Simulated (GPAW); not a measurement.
## How the form of the self-energy moves the gap of GeSe (Pnma)

How much does the gap of GeSe (Pnma) depend on the approximation to the self-energy?

Method: PBE and many-body steps on it, plane waves, in GPAW 26.7.0.

This is a report of a sequence of runs, with most program output left out.

The database entry behind the starting cell differs from later determinations by our own check (about 0.3 % short), so it need not match the best structure at ambient conditions.

**1. The structure**

It takes space group Pnma (No. 62, orthorhombic). Conventional cell: a = 10.790 Å, b = 3.820 Å, c = 4.380 Å, α = 90.00°, β = 90.00°, γ = 90.00°. Ge has 3 Se at 2.54 to 2.58 Å nearest. Se has 3 Ge at 2.54 to 2.58 Å nearest. Farther neighbours and most contacts between anions are not listed.

As a file:

```cif
data_structure
_symmetry_space_group_name_H-M 'Pnma'
_symmetry_Int_Tables_number 62
_cell_length_a 10.7900
_cell_length_b 3.8200
_cell_length_c 4.3800
_cell_angle_alpha 90.000
_cell_angle_beta 90.000
_cell_angle_gamma 90.000
_cell_volume 180.53
loop_
_atom_site_label
_atom_site_type_symbol
_atom_site_symmetry_multiplicity
_atom_site_Wyckoff_symbol
_atom_site_fract_x
_atom_site_fract_y
_atom_site_fract_z
_atom_site_occupancy
Ge1 Ge 4 c 0.12100 0.75000 0.89400 1
Se1 Se 4 c 0.85200 0.75000 0.49700 1
```

The cell and positions come from the Crystallography Open Database and are kept as given unless a step says otherwise.

**2. Empty states on the mesh, 2×4×4 mesh, 154 bands**

This step: GPAW 26.7.0; DFT, PBE, plane waves, PAW.

The sums over transitions need many empty states on a uniform mesh; this step solves for them.

The input, run.py:

```python
import json
import numpy as np
from gpaw.mpi import world
from gpaw import GPAW

calc = GPAW('gs.gpw').fixed_density(kpts={'size': (2, 4, 4), 'gamma': True},
    nbands=179,
    convergence={'bands': 154},
    txt='nscf.txt')
calc.write('full.gpw', mode='all')
res = {}
kpts = calc.get_ibz_k_points()
res['kpts'] = kpts
res['eigenvalues'] = [calc.get_eigenvalues(kpt=k) for k in range(len(kpts))]
res['n_electrons'] = calc.get_number_of_electrons()

if world.rank == 0:
    with open('result.json', 'w') as f:
        json.dump(res, f, default=lambda x: x.tolist())
```

Launch:

```bash
> mpirun -n 4 gpaw python run.py
```

Elapsed: 1.7 min, on 4 MPI ranks of Intel Xeon 6975P-C (Granite Rapids), shared host; peak memory 1.2 GiB.

Numbers from this step:

* gap: 0.7203 eV
* k of the valence top: 0, 0, 0
* k of the conduction bottom: 0, 0, 0
* least direct gap: 0.7203 eV
* k points computed: 20
* lowest point of the top converged band, above the valence top: 38.55 eV

On this mesh the gap is 0.720 eV.

**3. G0W0, Godby-Needs plasmon pole**

G0W0 replaces the xc potential by the self-energy, built once from these orbitals. Only a window of levels is corrected, while the sums run over the empty bands that the input names.

This step: G0W0 with a vertex from the rALDA kernel on PBE, plane waves, PAW.

The input, run.py:

```python
import json
import numpy as np
from gpaw.mpi import world
from gpaw.response.g0w0 import G0W0

gw = G0W0('full.gpw',
    filename='gw',
    kpts=[0],
    bands=(18, 22),
    ecut=50,
    nbands=144,
    integrate_gamma='WS',
    ppa=True,
    xc='rALDA',
    fxc_mode=None,
    fxc_modes=['GWP', 'GWS', 'GWG'],
    do_GW_too=True)
gw.calculate()
res = {mode: {k: v for k, v in r.items() if k != 'sigma_eskwn'}
       for mode, r in gw.all_results.items()}

if world.rank == 0:
    with open('result.json', 'w') as f:
        json.dump(res, f, default=lambda x: x.tolist())
```

Launch:

```bash
> mpirun -n 4 gpaw python run.py
```

Wall time 18 min (4 MPI ranks); peak memory 6.3 GiB.

Numbers from this step:

```yaml
gap_with_the_vertex_in_the_polarisability: 0.8719 eV
gap_with_the_vertex_in_the_self_energy: 1.037 eV
gap_with_the_vertex_in_both: 0.9907 eV
g0w0_gap_on_the_points_computed: 0.9264 eV
least_direct_g0w0_gap_on_the_computed_points: 0.9264 eV
z_at_the_valence_top: 0.7836
z_at_the_conduction_bottom: 0.7943
starting_gap_on_the_mesh: 0.7203 eV
k_of_the_valence_top: 0, 0, 0
k_of_the_conduction_bottom: 0, 0, 0
```

The gap on the mesh goes from 0.72 eV to 0.93 eV, a correction of +0.21 eV.

**4. G0W0 with rALDA vertex**

Changes to run.py since step 3:

```diff
@@ -9,4 +9,4 @@
     bands=(18, 22),
-    ecut=50,
-    nbands=144,
+    ecut=30,
+    nbands=67,
     integrate_gamma='WS',
@@ -14,5 +14,3 @@
     xc='rALDA',
-    fxc_mode=None,
-    fxc_modes=['GWP', 'GWS', 'GWG'],
-    do_GW_too=True)
+    fxc_mode='GWG')
 gw.calculate()
```

Launch:

```bash
> mpirun -n 4 gpaw python run.py
```

Wall time 4.6 min (4 MPI ranks); peak memory 3.1 GiB.

Numbers from this step:

- quasiparticle gap on the points computed: 0.9384 eV
- least direct quasiparticle gap on the computed points: 0.9384 eV
- Z at the valence top: 0.7959
- Z at the conduction bottom: 0.8065
- starting gap on the mesh: 0.7203 eV
- k of the valence top: 0, 0, 0
- k of the conduction bottom: 0, 0, 0

Against G0W0 in GPAW (2×4×4 mesh, 144 bands, screening to 50 eV, Godby-Needs plasmon pole), the gap moves by +0.012 eV.

**5. The runs together**

Times are wall times on 4 MPI ranks of Intel Xeon 6975P-C (Granite Rapids), shared host, good to a factor of about two.

| run | mesh | bands | screening cutoff (eV) | DFT gap (eV) | gap on the mesh (eV) | direct (eV) | time |
| --- | --- | --- | --- | --- | --- | --- | --- |
| G0W0, Godby-Needs plasmon pole | 2×4×4 | 144 | 50 | 0.720 | 0.926 | 0.926 | 18 min |
| G0W0 with rALDA vertex | 2×4×4 | 67 | 30 | 0.720 | 0.938 | 0.938 | 4.6 min |

**6. Results**

```yaml
g0w0_godby_needs_plasmon_pole: 0.926 eV
g0w0_with_ralda_vertex: 0.938 eV
known_limits: not at the basis limit; no spin-orbit coupling; coarse k mesh
```

What this shows: G0W0 with rALDA vertex: +0.012 eV against G0W0, Godby-Needs plasmon pole, at other bands or cutoff, so not like for like. With the rALDA kernel as a vertex the gap is 0.87 eV (in the polarisability), 1.04 eV (in the self-energy) and 0.99 eV (in both), against 0.93 eV without. Bands and cutoff are finite, so the gap is not at the basis limit. The miss can reach some tenths of an eV and take either sign; the mesh is an error of its own. These stock PAW sets were not made for GW; the filled d or f shell of Ge and Se lies in the frozen core, which bears on start and correction. In the G0W0 runs levels were corrected at 1 k point alone, so a gap called «on the mesh» is the least over those, and an edge elsewhere would be missed. The 2×4×4 mesh is coarse for this cell, which bears on the long-range parts of exchange and screening. Mesh or cutoff lie under what a gap needs, so these runs test behaviour and cost; their gaps are not to be quoted. The many-body steps are scalar-relativistic: spin-orbit coupling is not in them.

[Paths, hosts, dates, memory and timing lines, banners, echoed tables and standing remarks are left out of the program output.]

[Logs are printed without paths, hosts, clocks, repeated set-up lines and the standing remarks that a program may print on its own settings, such as how far it seeks lower states.]

[Runs of the session that timed out or met a known fault of the program may be left out.]

[Hosts, paths, dates, database ids (printed as entryN), source tags and the programs' standing remarks are cut or masked in the printed files.]
